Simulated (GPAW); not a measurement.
## Ti K-edge XANES of TiZnO3 (R-3)

Aim: the near-edge shape at the Ti K edge of TiZnO3 (R-3), and what the core hole does to it.

Main program and level: GPAW 26.7.0; X-ray absorption from dipole matrix elements to empty bands, plane-wave PAW LDA.

## Step 1: The structure

Symmetry: R-3, No. 148, trigonal system. Conventional cell: a = 5.129 Å, b = 5.129 Å, c = 14.084 Å, α = 90.00°, β = 90.00°, γ = 120.00°. Nearest to Zn lie 6 O at 2.05 to 2.26 Å. Ti has 6 O at 1.89 to 2.11 Å nearest. Nearest to O lie 2 Ti at 1.89 to 2.11 Å and 2 Zn at 2.05 to 2.26 Å. Farther neighbours and most contacts between anions are not listed.

## Step 2: Ground state of the crystal

A plain self-consistent run shows whether there is a gap, which decides the set-up of the core-hole run.

Contents of scf.py:

```python
import numpy as np
from ase import Atoms
from ase.parallel import parprint, paropen
from gpaw import GPAW, PW, FermiDirac, Mixer, MixerDif, setup_paths
from gpaw.test import gen
setup_paths.insert(0, '.')
gen('Ti', name='nch1s', xcname='LDA', corehole=(1, 0, 0), write_xml=True)
from gpaw.mpi import world
world.barrier()

atoms = Atoms('Zn2Ti2O6',
    cell=[[2.56460013, 1.48067258, 4.69462364],
     [-2.56460013, 1.48067258, 4.69462364],
     [0, -2.96134515, 4.69462364]],
    scaled_positions=[[0.360676, 0.360676, 0.360676],
     [0.639324, 0.639324, 0.639324],
     [0.145602, 0.145602, 0.145602],
     [0.854398, 0.854398, 0.854398],
     [0.77646, 0.436772, 0.0505],
     [0.436772, 0.0505, 0.77646],
     [0.0505, 0.77646, 0.436772],
     [0.563228, 0.9495, 0.22354],
     [0.22354, 0.563228, 0.9495],
     [0.9495, 0.22354, 0.563228]],
    pbc=True)
atoms.calc = calc = GPAW(legacy_gpaw=True, mode=PW(500), xc='LDA', setups={2: 'nch1s'},
    kpts={'size': (6, 6, 6), 'gamma': True}, occupations=FermiDirac(0.05),
    charge=0, mixer=Mixer(0.1, 5, 50), maxiter=150,
    convergence={'density': 0.0001}, txt='scf.txt')
energy = atoms.get_potential_energy() + calc.get_reference_energy()
ef = calc.get_fermi_level()
out = dict(energy=energy, fermi=ef, forces=atoms.get_forces().tolist())
parprint(f'all-electron energy {energy:.4f} eV, Fermi level {ef:.4f} eV')
ev = np.array([[calc.get_eigenvalues(k, s) for k in range(len(calc.get_ibz_k_points()))] for s in range(calc.get_number_of_spins())])
out['homo'], out['lumo'], out['counts'] = ev[ev < ef].max(), ev[ev > ef].min(), sorted(set((ev < ef).sum((0, 2)).tolist()))
out['filled'] = (ev[:, 0] < ef).sum(1).tolist()
import json
with paropen('out.json', 'w') as f:
    json.dump(out, f)
```

Run with:

```bash
OMP_NUM_THREADS=1 mpirun -n 4 gpaw python scf.py
```

Numbers of over 12 decimals in the logs are rounded to 6 here.

The log of the run:

```text
Input parameters:
  convergence: {density: 0.0001}
  kpts: {gamma: True,
         size: (6, 6, 6)}
  maxiter: 150
  mixer: {backend: pulay,
          beta: 0.1,
          method: separate,
          nmaxold: 5,
          weight: 50}
  mode: {ecut: 500.0,
         name: pw}
  occupations: {fixmagmom: False,
                name: fermi-dirac,
                width: 0.05}
  setups: {2: nch1s}

Initialize ...

[... PAW data sets ...]

Reference energy: -156091.149930  # eV

Spin-paired calculation

[... convergence settings ...]
Symmetries present (total): 1
  [... symmetry matrices ...]

216 k-points: 6 x 6 x 6 Monkhorst-Pack grid + [1/12,1/12,1/12]
112 k-points in the irreducible part of the Brillouin zone
       k-points in crystal coordinates                weights
   0:     0.00000000    0.00000000    0.00000000          1/216
   1:     0.00000000    0.00000000    0.16666667          2/216
   2:     0.00000000    0.00000000    0.33333333          2/216
   3:     0.00000000    0.00000000    0.50000000          1/216
   4:     0.00000000    0.16666667   -0.33333333          2/216
   5:     0.00000000    0.16666667   -0.16666667          2/216
   6:     0.00000000    0.16666667    0.00000000          2/216
   7:     0.00000000    0.16666667    0.16666667          2/216
   8:     0.00000000    0.16666667    0.33333333          2/216
   9:     0.00000000    0.16666667    0.50000000          2/216
          ...
 111:     0.50000000    0.50000000    0.50000000          1/216

Wave functions: Plane wave expansion
  Cutoff energy: 500.000 eV
  Number of coefficients (min, max): 2693, 2742
  Pulay-stress correction: 0.000000 eV/Ang^3 (de/decut=0.000000)
  Using FFTW library
  Wavefunction extrapolation:
    Improved wavefunction reuse through dual PAW basis

Occupation numbers: Fermi-Dirac:
  width: 0.0500  # eV

Eigensolver
   Davidson(niter=2)

Densities:
  Coarse grid: 30*30*30 grid
  Fine grid: 60*60*60 grid
  Total Charge: 0.000000

Density mixing:
  Method: separate
  Backend: pulay
  Linear mixing parameter: 0.1
  old densities: 5
  Width of damping distribution: 1.1
  Damping of long wavelength oscillations: 50

[... Hamiltonian set-up ...]
Number of atoms: 10
Number of atomic orbitals: 68
Number of bands in calculation: 55
Number of valence electrons: 84
Bands to converge: occupied

... initialized

Initializing position-dependent things.

Density initialized from atomic densities
Creating initial wave functions:
  55 bands from LCAO basis set

             Ti

           O Zn
                 O
         O
                O
        O
            ZnO

            Ti

Atomic positions and initial magnetic moments

Positions:
   0 Zn    -0.000000    0.000000    5.079714    ( 0.0000,  0.0000,  0.0000)
   1 Zn     0.000000    0.000000    9.004157    ( 0.0000,  0.0000,  0.0000)
   2 Ti     0.000000    0.000000    2.050640    ( 0.0000,  0.0000,  0.0000)
   3 Ti     0.000000    0.000000   12.033231    ( 0.0000,  0.0000,  0.0000)
   4 O      0.871164    1.646851    5.932746    ( 0.0000,  0.0000,  0.0000)
   5 O      0.990633   -1.577876    5.932746    ( 0.0000,  0.0000,  0.0000)
   6 O     -1.861797   -0.068976    5.932746    ( 0.0000,  0.0000,  0.0000)
   7 O     -0.990633    1.577876    8.151125    ( 0.0000,  0.0000,  0.0000)
   8 O     -0.871164   -1.646851    8.151125    ( 0.0000,  0.0000,  0.0000)
   9 O      1.861797    0.068976    8.151125    ( 0.0000,  0.0000,  0.0000)

Unit cell:
           periodic     x           y           z      points  spacing
  1. axis:    yes    2.564600    1.480673    4.694624    30     0.1412
  2. axis:    yes   -2.564600    1.480673    4.694624    30     0.1412
  3. axis:    yes    0.000000   -2.961345    4.694624    30     0.1412

  Lengths:   5.550591   5.550591   5.550591
  Angles:   55.037769  55.037769  55.037769

Effective grid spacing dv^(1/3) = 0.1582

iter:   1   -86.838801
iter:   2   -81.040295   -0.48  -0.95
iter:   3   -77.143111   -0.73  -1.08
iter:   4   -76.864929   -1.58  -1.41
iter:   5   -76.857894   -0.99  -1.43
iter:   6   -76.607575   -1.94  -1.75
iter:   7   -76.514733   -2.52  -2.07
iter:   8   -76.523795   -3.85  -2.47
iter:   9   -76.513583c  -3.02  -2.45
iter:  10   -76.511389c  -4.47  -2.87
iter:  11   -76.509485c  -4.21  -3.36
iter:  12   -76.508878c  -4.45  -3.59
iter:  13   -76.508860c  -5.09  -3.81
iter:  14   -76.508851c  -6.23  -4.04c
iter:  15   -76.508850c  -7.29  -4.26c
iter:  16   -76.508845c  -6.33  -4.34c
iter:  17   -76.508844c  -7.44c -4.79c

Converged after 17 iterations.

Dipole moment: (0.000000, 0.000000, -0.000000) |e|*Ang

Energy contributions relative to reference atoms: (reference = -156091.149930)

Kinetic:        +59.776503
Potential:      -64.716613
External:        +0.000000
XC:             -71.844403
Entropy (-ST):   -0.000000
Local:           +0.275668
SIC:             +0.000000
--------------------------
Free energy:    -76.508844
Extrapolated:   -76.508844

Showing only first 2 kpts
 Kpt  Band  Eigenvalues  Occupancy
  0    40      4.14422    2.00000
  0    41      4.14423    2.00000
  0    42      7.60013    0.00000
  0    43      8.05557    0.00000

  1    40      3.99231    2.00000
  1    41      4.22821    2.00000
  1    42      7.51742    0.00000
  1    43      7.84821    0.00000

Fermi level: 5.67916

Gap: 3.018 eV
Transition (v -> c):
  (s=0, k=30, n=41, [0.17, -0.17, 0.33]) -> (s=0, k=26, n=42, [0.17, -0.17, -0.33])
Direct/indirect transitions are different
Direct gap: 3.071 eV
Transition at: (s=0, k=20, n=41, [0.17, -0.33, -0.33])

Forces in eV/Ang:
  0 Zn    0.00000   -0.00001    0.04743
  1 Zn   -0.00000    0.00001   -0.04743
  2 Ti   -0.00001    0.00000    0.03703
  3 Ti    0.00001   -0.00000   -0.03703
  4 O    -0.01636   -0.03681    0.06380
  5 O    -0.02371    0.03259    0.06377
  6 O     0.04006    0.00422    0.06377
  7 O     0.02371   -0.03259   -0.06377
  8 O     0.01636    0.03681   -0.06380
  9 O    -0.04006   -0.00422   -0.06377
Scalar-relativistic atomic LDA calculation for Ti (Titanium, Z=22)
Core hole in 1s state (1s occupation: 2.0)
600 radial gridpoints.
|------------------------------------------------|
|------------------------------------------------|
[... the atom generator's iteration count ...]

Energy contributions:
-------------------------
Kinetic:     +858.169401
XC:           -40.035523
Potential:  -1669.760805
-------------------------
Total:       -851.626927

state      eigenvalue         ekin         rmax
-----------------------------------------------
1s^2.0 :  -178.412898   235.142209        0.046
2s^2.0 :   -19.674824    40.676506        0.270
2p^6.0 :   -16.315972    39.591103        0.219
3s^2.0 :    -2.287902     8.427789        0.869
3p^6.0 :    -1.425558     7.161594        0.900
3d^2.0 :    -0.164024     3.704740        0.977
4s^2.0 :    -0.168799     0.875365        2.882
4p^0.0 :    -0.056429     0.465286        3.811
-----------------------------------------------
(units: Bohr and Hartree)

Generating PAW setup
Kinetic energy of the core from tauc = 793.509929
Cutoffs:
rc(s)=2.400
rc(p)=2.000
rc(d)=2.000
rc(vbar)=1.800
rc(comp)=2.300
rc(nct)=2.400

Kinetic energy of the core states: 789.184048
Charge: 0.0
Core electrons: 10.0
Valence electrons: 12.0
Pseudo-core charge: 0.000001
Shape function alpha=1.890
Pseudo-electron charge 6.382666
state    eigenvalue         norm
--------------------------------
3s(2) :    -2.287902     0.302066
4s(2) :    -0.168799     0.990650
3p(6) :    -1.425558     0.436626
4p(0) :    -0.056429     0.981035
3d(2) :    -0.164024     0.588737
*d    :     0.835976
--------------------------------

Diagonalizing with gridspacing h=0.050

state   all-electron     PAW
-------------------------------
3s:      -2.287902    -2.288205
3p:      -1.425558    -1.426242
3d:      -0.164024    -0.164519
*f:                    0.065395
-------------------------------
all-electron energy -156167.6588 eV, Fermi level 5.6792 eV
```

The job ended after 2 min (4 MPI ranks of Arm Neoverse V2, shared host; peak memory 0.37 GiB; 8.2 min of CPU time).

The mesh shows a gap of 3.02 eV, so the hole is first treated in a charged cell, without the excited electron.

## Step 3: Spectrum without a core hole, Ti atom 3

This cheap baseline ignores the attraction of the hole: it shows the absorber's empty states as they are in the ground state. The data set with a hole of occupation 0 only carries the core orbital.

The absorber has 3 O at 1.89 Å and 3 O at 2.11 Å (distorted octahedral, site symmetry 3).

Contents of xas.py:

```python
import numpy as np
from ase import Atoms
from ase.parallel import parprint, paropen
from gpaw import GPAW, PW, FermiDirac, Mixer, MixerDif, setup_paths
from gpaw.test import gen
setup_paths.insert(0, '.')
gen('Ti', name='nch1s', xcname='LDA', corehole=(1, 0, 0), write_xml=True)
from gpaw.mpi import world
world.barrier()

atoms = Atoms('Zn2Ti2O6',
    cell=[[2.56460013, 1.48067258, 4.69462364],
     [-2.56460013, 1.48067258, 4.69462364],
     [0, -2.96134515, 4.69462364]],
    scaled_positions=[[0.360676, 0.360676, 0.360676],
     [0.639324, 0.639324, 0.639324],
     [0.145602, 0.145602, 0.145602],
     [0.854398, 0.854398, 0.854398],
     [0.77646, 0.436772, 0.0505],
     [0.436772, 0.0505, 0.77646],
     [0.0505, 0.77646, 0.436772],
     [0.563228, 0.9495, 0.22354],
     [0.22354, 0.563228, 0.9495],
     [0.9495, 0.22354, 0.563228]],
    pbc=True)
atoms.calc = calc = GPAW(legacy_gpaw=True, mode=PW(500), xc='LDA', setups={2: 'nch1s'},
    kpts={'size': (6, 6, 6), 'gamma': True}, occupations=FermiDirac(0.02),
    charge=0, mixer=Mixer(0.1, 5, 50), maxiter=150,
    convergence={'density': 0.0001}, txt='scf.txt')
energy = atoms.get_potential_energy() + calc.get_reference_energy()
ef = calc.get_fermi_level()
out = dict(energy=energy, fermi=ef, forces=atoms.get_forces().tolist())
parprint(f'all-electron energy {energy:.4f} eV, Fermi level {ef:.4f} eV')
ev = np.array([[calc.get_eigenvalues(k, s) for k in range(len(calc.get_ibz_k_points()))] for s in range(calc.get_number_of_spins())])
out['homo'], out['lumo'], out['counts'] = ev[ev < ef].max(), ev[ev > ef].min(), sorted(set((ev < ef).sum((0, 2)).tolist()))
out['filled'] = (ev[:, 0] < ef).sum(1).tolist()

from ase.units import Ha
from gpaw.xas import dipole_matrix_elements
nb = int(calc.get_number_of_electrons() / 2) + 77
top, nb = nb, nb + 8 + nb // 12
nscf = calc.fixed_density(kpts={'size': (5, 5, 5), 'gamma': True}, nbands=nb,
    convergence={'bands': top, 'eigenstates': 1e-5}, maxiter=60, txt='nscf.txt')
cell = atoms.cell.array
ops = [cell.T @ U.T @ np.linalg.inv(cell.T) for U in nscf.wfs.kd.symmetry.op_scc]
filled = [42]  # bands filled in the ground state, by spin
E = np.arange(-25, 34, 0.1)
fwhm = np.interp(E, [4, 25], [0.94, 3.5])
Y, X, zero, highest = 0, 0, 1e9, 1e9
for spin in range(nscf.get_number_of_spins()):
    wfs = nscf.wfs
    A = dipole_matrix_elements(wfs.setups[2])
    eps = np.zeros((wfs.kd.nibzkpts, nb))
    d = np.zeros((3, A.shape[1], wfs.kd.nibzkpts, nb), complex)
    for kpt in wfs.kpt_u:
        if kpt.s == spin and 2 in kpt.P_ani:
            eps[kpt.k] = kpt.eps_n * Ha
            d[:, :, kpt.k] = (kpt.weight * wfs.nspins / 2) ** 0.5 * np.inner(A, kpt.P_ani[2])
    world.sum(eps)
    world.sum(d)
    T = np.einsum('amkn,bmkn->abkn', d, d.conj()).real
    T = sum(np.einsum('ai,ijkn,bj->abkn', R, T, R) for R in ops) / len(ops)
    empty = np.ones_like(eps, bool) & (np.arange(nb) >= filled[spin])
    zero, highest = min(zero, eps[empty].min()), min(highest, eps[:, top - 1].min())
    lines = [(eps, T, empty)] if spin == 0 else lines + [(eps, T, empty)]
for eps, T, empty in lines:
    f = np.einsum('aakn->akn', T).reshape(3, -1)
    x = eps.ravel() - zero
    w = np.interp(x, E, fwhm) / 2.35482
    g = np.exp(-0.5 * ((E[:, None] - x) / w) ** 2) / (w * (2 * np.pi) ** 0.5)
    Y = Y + (f * empty.ravel()) @ g.T
    X = X + (f * ~empty.ravel()) @ g.T
out.update(E=E.round(2).tolist(), xas=Y.tolist(), xes=X.tolist(), zero=zero, valid=highest - zero, nk=len(eps), nb=nb)
for i in range(0, len(E), 10):
    parprint(f'{E[i]:7.2f}', *(f'{v:10.3e}' for v in Y[:, i]))
import json
with paropen('out.json', 'w') as f:
    json.dump(out, f)
```

Run with:

```bash
OMP_NUM_THREADS=1 mpirun -n 4 gpaw python xas.py
```

The log of the run:

```text
Input parameters:
  convergence: {density: 0.0001}
  kpts: {gamma: True,
         size: (6, 6, 6)}
  maxiter: 150
  mixer: {backend: pulay,
          beta: 0.1,
          method: separate,
          nmaxold: 5,
          weight: 50}
  mode: {ecut: 500.0,
         name: pw}
  occupations: {fixmagmom: False,
                name: fermi-dirac,
                width: 0.02}
  setups: {2: nch1s}

Initialize ...

[...]
*d    :     0.835976
--------------------------------

Diagonalizing with gridspacing h=0.050

state   all-electron     PAW
-------------------------------
3s:      -2.287902    -2.288205
3p:      -1.425558    -1.426242
3d:      -0.164024    -0.164519
*f:                    0.065395
-------------------------------
all-electron energy -156167.6588 eV, Fermi level 5.7792 eV
[...]
32.00  6.936e-07  6.936e-07  4.168e-07
  33.00  6.940e-07  6.940e-07  4.674e-07
[key lines of the parts left out:]
Converged after 17 iterations.
Dipole moment: (0.000000, 0.000000, -0.000000) |e|*Ang
Free energy:    -76.508844
Fermi level: 5.77915
```

Wall time 3.9 min (4 MPI ranks); peak memory 0.59 GiB.

The Ti K spectrum, Ti atom 3, no core hole (energy from the lowest empty level; intensity scaled to a mean of 1 over the first 20 eV; polarised curves are means over the symmetry-equivalent atoms):

```
E (eV)  isotropic  ε ⊥ c  ε ∥ c
  -2.0       0.00   0.00   0.00
  -1.0       0.00   0.00   0.00
   0.0       0.08   0.10   0.05
   1.0       0.22   0.24   0.19
   2.0       0.11   0.11   0.10
   3.0       0.62   0.83   0.19
   4.0       0.32   0.43   0.09
   5.0       0.17   0.22   0.07
   6.0       0.19   0.20   0.16
   7.0       0.34   0.29   0.44
   8.0       0.42   0.32   0.62
   9.0       0.39   0.26   0.64
  10.0       0.46   0.37   0.64
  11.0       0.82   0.83   0.80
  12.0       1.45   1.39   1.57
  13.0       1.74   1.43   2.37
  14.0       1.59   1.10   2.57
  15.0       1.40   0.93   2.35
  16.0       1.52   1.15   2.26
  17.0       2.01   1.89   2.24
  18.0       2.53   2.77   2.07
  19.0       2.55   2.94   1.78
  20.0       2.12   2.44   1.50
  21.0       1.75   1.94   1.37
  22.0       1.53   1.62   1.36
  23.0       1.36   1.35   1.36
  24.0       1.20   1.14   1.32
  25.0       1.10   1.01   1.28
  26.0       1.09   0.98   1.31
  27.0       1.15   1.04   1.37
  28.0       1.23   1.17   1.34
  29.0       1.30   1.34   1.22
  30.0       1.37   1.51   1.08
  31.0       1.42   1.63   0.99
  32.0       1.47   1.69   1.02
```

Main maxima below 30 eV (height): 0.8 eV (0.24), 3.1 eV (0.62), 13.1 eV (1.74) and 18.5 eV (2.62). A K edge sees empty p states. The weak features of the first eV are p character mixed into the empty d bands; the main 4p edge lies above them.

The same matrix elements for filled bands give the Ti K emission of Ti atom 3 (ground-state approximation; energy from the lowest empty level, largest value 1):

```
E (eV)  emission
-24.00      0.00
-23.25      0.00
-22.50      0.00
-21.75      0.00
-21.00      0.00
-20.25      0.06
-19.50      0.53
-18.75      0.92
-18.00      0.10
-17.25      0.00
-16.50      0.00
-15.75      0.00
-15.00      0.00
-14.25      0.00
-13.50      0.00
-12.75      0.00
-12.00      0.00
-11.25      0.00
-10.50      0.00
 -9.75      0.00
 -9.00      0.02
 -8.25      0.23
 -7.50      0.30
 -6.75      0.18
 -6.00      0.29
 -5.25      0.49
 -4.50      0.54
 -3.75      0.45
 -3.00      0.16
 -2.25      0.01
 -1.50      0.00
 -0.75      0.00
  0.00      0.00
  0.75      0.00
  1.50      0.00
  2.25      0.00
  3.00      0.00
```

Emission maxima: -19.0 eV (1.00), -7.8 eV (0.33) and -4.4 eV (0.54).

(Continued in part 2 of 3.)

[Banner, clock and machine lines of the logs are left out without a mark of their own.]

[Logs are printed without paths, hosts, clocks, repeated set-up lines and the standing remarks that a program may print on its own settings, such as how far it seeks lower states.]

[Hosts, paths, dates, database ids (printed as entryN), source tags and the programs' standing remarks are cut or masked in the printed files.]

[Lists of maxima count a maximum above −3 eV only where it reaches 4 % of the highest in the window and stands out from its surroundings by 2 % of it (1.5 % where it reaches 55 %); shoulders and weaker maxima are passed over, and of the rest the first, up to two pre-edge ones and the few strongest are named.]
